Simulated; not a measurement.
# Bands by layer and vacuum level of the (001) face of hcp Sc (6-atom slab), part 3 of 3

Wanted: the bands by layer, the work function or ionisation potential, and valence spectra of the (001) face of hcp Sc (6-atom slab).

DFT, PBEsol, plane-wave PAW, default files, scalar-relativistic.

So far, work function, upper face (eV): step 2 (relaxing the atoms) 3.52.

## Step 3: Bands by layer (continued)

Regions along c: top from 19.6 to 24.9 Å, middle from 13.4 to 15.8 Å. The middle region lies between layers and holds no atom.

States with weight above 0.08 nearest the zero at K of the zone, within the window kept, -5.0 to 0.9 eV (levels that the program groups as degenerate share a row):

| E (eV) | weight, total | weight, top | weight, middle |
| --- | --- | --- | --- |
| -0.67 | 1.00 | 0.24 | 0.05 |
| -0.65 | 1.00 | 0.28 | 0.00 |
| -0.54 | 1.00 | 0.03 | 0.17 |
| -0.45 | 1.00 | 0.01 | 0.11 |
| -0.45 | 2.00 | 0.22 | 0.34 |
| -0.41 | 1.00 | 0.01 | 0.60 |
| -0.02 | 2.00 | 0.29 | 0.33 |
| 0.36 | 2.00 | 0.46 | 0.19 |
| 0.52 | 1.00 | 0.48 | 0.00 |
| 0.52 | 1.00 | 0.48 | 0.00 |

States with weight above 0.08 nearest the zero at Γ of the zone, within the window kept, -5.0 to 0.9 eV (levels that the program groups as degenerate share a row):

| E (eV) | weight, total | weight, top | weight, middle |
| --- | --- | --- | --- |
| -5.00 | 1.00 | 0.07 | 0.27 |
| -4.61 | 1.00 | 0.20 | 0.01 |
| -4.00 | 1.00 | 0.27 | 0.23 |
| -3.22 | 1.00 | 0.23 | 0.07 |
| -2.37 | 1.00 | 0.17 | 0.15 |
| -1.82 | 1.00 | 0.08 | 0.20 |
| 0.05 | 1.00 | 0.45 | 0.00 |
| 0.06 | 1.00 | 0.46 | 0.00 |
| 0.65 | 1.00 | 0.03 | 0.33 |
| 0.92 | 1.00 | 0.13 | 0.18 |

States with weight above 0.08 nearest the zero at M of the zone, within the window kept, -5.0 to 0.9 eV (levels that the program groups as degenerate share a row):

```csv
E (eV),"weight, total","weight, top","weight, middle"
-1.33,1.00,0.32,0.04
-1.24,1.00,0.27,0.06
-1.12,1.00,0.06,0.26
-0.56,1.00,0.18,0.27
-0.36,1.00,0.27,0.02
-0.28,1.00,0.03,0.12
-0.07,1.00,0.11,0.34
-0.07,1.00,0.04,0.14
0.52,1.00,0.45,0.01
0.53,1.00,0.45,0.01
```

The largest force component on a free atom is 0.019 eV/Å, so the atoms are at rest for these settings too. At the Fermi level the DOS is 15.12 states/eV a cell, and on the broadened curves Sc 3d holds 82 % of the total there.

## Step 4: Other settings: crystal.symmetry = {"detect": false}

This step: DFT, PBEsol, plane-wave PAW, default files, scalar-relativistic; changed: crystal.symmetry = {"detect": false}.

Some settings are changed to see whether the read-outs move.

Contents of input.yaml:

```yaml
crystal:
  lattice:
    - [3.309, 0.0, 0.0]
    - [-1.6545, 2.8656780611, 0.0]
    - [0.0, 0.0, 29.18325]
  atoms:
    - { symbol: Sc, position: [0.3333333333, 0.6666666667, 0.7150378566] }
    - { symbol: Sc, position: [0.6666666667, 0.3333333333, 0.6315566834] }
    - { symbol: Sc, position: [0.3333333333, 0.6666666667, 0.54517403] }
    - { symbol: Sc, position: [0.6666666667, 0.3333333333, 0.45482597] }
    - { symbol: Sc, position: [0.3333333333, 0.6666666667, 0.3684433166] }
    - { symbol: Sc, position: [0.6666666667, 0.3333333333, 0.2849621434] }
  symmetry: { detect: false }
kpoints:
  mp_grid: { grid: [12, 12, 1] }
scf:
  occupations: { method: fermi_dirac, width: 0.05 }
  n_extra_bands: 10
hamiltonian:
  xc: pbesol
  pseudopotentials: { kind: paw }
output:
  forces: true
  write_potential: true
  volumetric_format: []
  dos:
    projected: true
    de: 0.05
    e_range: [-30, 12]
    method: { smearing: { sigma: 0.15, scheme: gaussian } }
```

Command:

```bash
$ dft run input.yaml --threads 4 --pin off --max-ram 10240MiB --backend cpu --events-out ev --progress --plain --runs-dir out
```

Numbers of over 12 decimals in the logs are rounded to 6 here.

What it wrote:

```text
[...]
Crystal: 6 atoms, lattice volume = 276.731 Å³
Basis set: ecut = 420 eV, 5521 PW (Γ), exchange–correlation on 48×48×400 points (8 copies of the dense FFT grid, shifted against one another)
Bands: 43, of which v1, the nominal top of the filled ones, is band 33 counted from 1 (32 counted from 0)
Symmetry: 1 space group operations
k-points: 74 of 144 (time reversal used)
[...]
SCF iter   1: F=—  HF=-12666.670841 eV  |F-HF|=—  |Δ(HF+E_count)|=         —  Δρ=5.45e-3  dr2=1.95e0  ethr=1.77e-3  ⟨swp⟩=8.7  Hψ=15000  notcnv=0
[...]
SCF iter   9: F=-12666.619288 eV  HF=-12666.619288 eV  |F-HF|=9.80e-9  |Δ(HF+E_count)|=   3.27e-8  Δρ=1.76e-6  dr2=2.29e-8  ethr=1.52e-10  ⟨swp⟩=11.2  Hψ=20627  notcnv=0
SCF 1 converged in 9 iterations: F = -12666.619288 eV  dr2 = 2.29e-8
[...]
SCF converged after 9 iterations
Free energy (F): -12666.619288 eV
[...]
Internal energy: -12666.489359 eV  (E = F + TS)
E sigma→0 (E₀):  -12666.554323 eV
Entropy (-TS):   -0.129929 eV (-21.655 meV/atom)
Fermi energy:    3.367268 eV
[...]
--- Forces (eV/Å), atoms counted from 1 ---
  atom   1  Sc    -0.00000005    -0.00000004     0.01895441
  atom   2  Sc    -0.00000007    -0.00000001     0.01425709
  atom   3  Sc     0.00000002    -0.00000000    -0.22621342
  atom   4  Sc     0.00000001    -0.00000004     0.22621344
  atom   5  Sc     0.00000001    -0.00000000    -0.01425743
  atom   6  Sc    -0.00000002     0.00000004    -0.01895467
  max |Σ_I F_I| component: 5.81e-7 eV/Å
--- Band table (eV; the first three rows and the last of 74) ---
  k-point 0: bands = [... 29 lower, 1.5465, 3.4166, 3.4230, 4.0126, 4.2896, 4.5795, 4.6966, 4.6966, ... 6 higher]
  k-point 1: bands = [... 29 lower, 1.6742, 3.4413, 3.4496, 3.8861, 4.1441, 4.4564, 4.5985, 4.6289, ... 6 higher]
  k-point 2: bands = [... 29 lower, 2.0199, 3.4458, 3.4623, 3.5996, 3.8630, 4.1957, 4.2617, 4.2729, ... 6 higher]
  k-point 73: bands = [... 29 lower, 2.2517, 2.8100, 3.0088, 3.0881, 3.2958, 3.3016, 3.8888, 3.9016, ... 6 higher]
```

The job ended after 22 s (4 threads of Arm Neoverse V2, shared host; peak memory 0.97 GiB; 89 s of CPU time).

This step gave:

```
symmetry operations : 1
```

The work function move by 0.00 eV at most against the base run, and the converged energy is the same to the last digits.

## Step 5: Outcome

| Property | Result |
| --- | --- |
| work function | 3.52 eV |
| Sc 3d centre of the filled part above −10 eV, from the plotted curve, layer 1 | -0.74 eV |
| Sc 3d centre of the filled part above −10 eV, from the plotted curve, layer 3 | -0.83 eV |

**Reading.** The Fermi level of the (001) face of hcp Sc (6-atom slab) lies 3.52 eV below the vacuum. These regions are too coarse for a count of the upper face's surface states. At 21.2 eV the valence spectrum has its highest listed peak within 10.8 eV at 0.1 eV (Sc 3d). At 1486.7 eV the valence spectrum has its highest listed peaks within 13 eV at 0.1 eV (Sc 3d), 1.1 eV (Sc 4s), 1.7 eV (Sc 4s), 2.3 eV (Sc 4s) and 3.0 eV (Sc 4s), and the deeper Sc 3p line at 27.9 eV is higher still (without the spin–orbit splitting that a measurement shows). The shell named is the one with most of the intensity, cross sections included, not always the one with most states there. In the main run, from 1486.7 eV towards hard X-rays the Sc 4s share grows by 13 points, as its cross section falls more slowly with photon energy than those of the shells it gains on. Small or evenly spaced maxima in the DOS and spectra can be ripples of the k-mesh or the slab's few quantum-well levels. The slab's own atoms span 12.6 Å, so bulk bands appear as a few quantum-well levels, and states of the two faces can mix.

[Logs are printed without paths, hosts, clocks, repeated set-up lines and the standing remarks that a program may print on its own settings, such as how far it seeks lower states.]

[Hosts, paths, dates, database ids (printed as entryN), source tags and the programs' standing remarks are cut or masked in the printed files.]

[Maps of the electrostatic potential energy from the program leave out the sawtooth potential of an applied field or a dipole correction, so their vacuum need not be flat; work functions include it.]
